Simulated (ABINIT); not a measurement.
## ZnS: heat capacity C_V against temperature, fitted and tested on a withheld row

The database entry behind the starting cell differs from later determinations by our own check (about 0.1 % short), so it need not match the best structure at ambient conditions.

System: ZnS, 1 Zn and 1 S in the cell, space group F-43m. Cell as run: a = 3.744, b = 3.744, c = 3.744 Å, angles 60.0, 60.0, 60.0°, 2 atoms. From the study “ZnS (F-43m): the gap against temperature”.

Method: DFT LDA, scalar-relativistic, plane waves, PseudoDojo norm-conserving pseudopotentials (ABINIT 10.8.3). Settings shared by all rows: cutoff 38 Ha, 12×12×12 k-mesh, nonlocal form spherical harmonics, fixed occupations, 4×4×4 q-mesh, DOS mesh 15×15×15. Electron-phonon coupling alone, on the mass shell and without the expansion of the lattice, changes the 2.13 eV Kohn-Sham gap of ZnS (F-43m) by -52 meV at 0 K and by -113 meV at 300 K, in the last sum; the other sums gave -31, -41 and -46 meV at 0 K, so the value is not converged. The base run prints -0.44 GPa, mostly the error of a finite basis; the relaxation, with a smoothed and higher cutoff, had brought the cell to rest. These are harmonic frequencies at zero temperature: anharmonic shifts and linewidths and thermal expansion are left out.

Harmonic thermodynamic functions per atom, summed over the density of states scaled to three modes an atom; melting is ignored.

Results; the value marked ? is withheld:

| temperature (K) | heat capacity C_V (J/mol-atom/K) |
| --- | --- |
| 0 | 0.00 |
| 50 | 5.66 |
| 100 | 12.25 |
| 200 | 19.69 |
| 300 | 22.30 |
| 400 | 23.39 |
| 500 | ? |
| 600 | 24.23 |
| 700 | 24.42 |
| 800 | 24.54 |
| 900 | 24.62 |
| 1000 | 24.68 |

Choose a law, fit it, and give the withheld heat capacity C_V (temperature = 500 K).

**Law.** At high temperature the harmonic heat capacity approaches 3R as C_V = 3R (1 − Θ²/20T² + b/T⁴), a parabola in 1/T², with Θ the second-moment Debye temperature. Only rows above 0.85 × 3R are used. In symbols, C_V = c0 + c1 w + c2 w², w = 10⁴/T², with heat capacity C_V in J/mol-atom/K.

**Fit.** Least squares on 7 rows gives c0 = 24.9411, c1 = -26.1373 and c2 = 21.2909.

| temperature (K) | w | computed | fit | computed − fit |
| --- | --- | --- | --- | --- |
| 300 | 0.11111 | 22.30 | 22.300 | 0.000 |
| 400 | 0.0625 | 23.39 | 23.391 | -0.001 |
| 600 | 0.027778 | 24.23 | 24.231 | -0.001 |
| 700 | 0.020408 | 24.42 | 24.417 | 0.003 |
| 800 | 0.015625 | 24.54 | 24.538 | 0.002 |
| 900 | 0.012346 | 24.62 | 24.622 | -0.002 |
| 1000 | 0.01 | 24.68 | 24.682 | -0.002 |

The intercept, 24.94, stands against 3R = 24.94 J/(mol K). From the linear term, Θ = √(−20 × 10⁴ c1 / c0) = 458 K.

**Prediction.** At temperature = 500 K, w = 0.04, so the law predicts 23.930 J/mol-atom/K. The computed value is 23.93 J/mol-atom/K, within one unit of its last digit of the prediction. The row lies between fitted rows, so this is an interpolation. The miss is of the size of the rounding of the printed values.

Wall times in the study that this comes from, which may hold more runs than are used here (ABINIT, LDA, ZnS, 2 atoms, k-mesh 12×12×12, cutoff 38 Ha), on shared hosts:

| run | q-mesh | hardware | wall time |
| --- | --- | --- | --- |
| single point | – | 16 MPI ranks of Arm Neoverse V2 | 12 s |
| phonons by linear response | 4×4×4 | 16 MPI ranks of Arm Neoverse V2 | 65 min |
| phonon density of states | 4×4×4 | 1 thread of Arm Neoverse V2 | 1.8 s |

Each time is that of one step. Some steps read the files of earlier runs, which need not all be listed here.

[Hosts, paths, dates, database ids (printed as entryN), source tags and the programs' standing remarks are cut or masked in the printed files.]
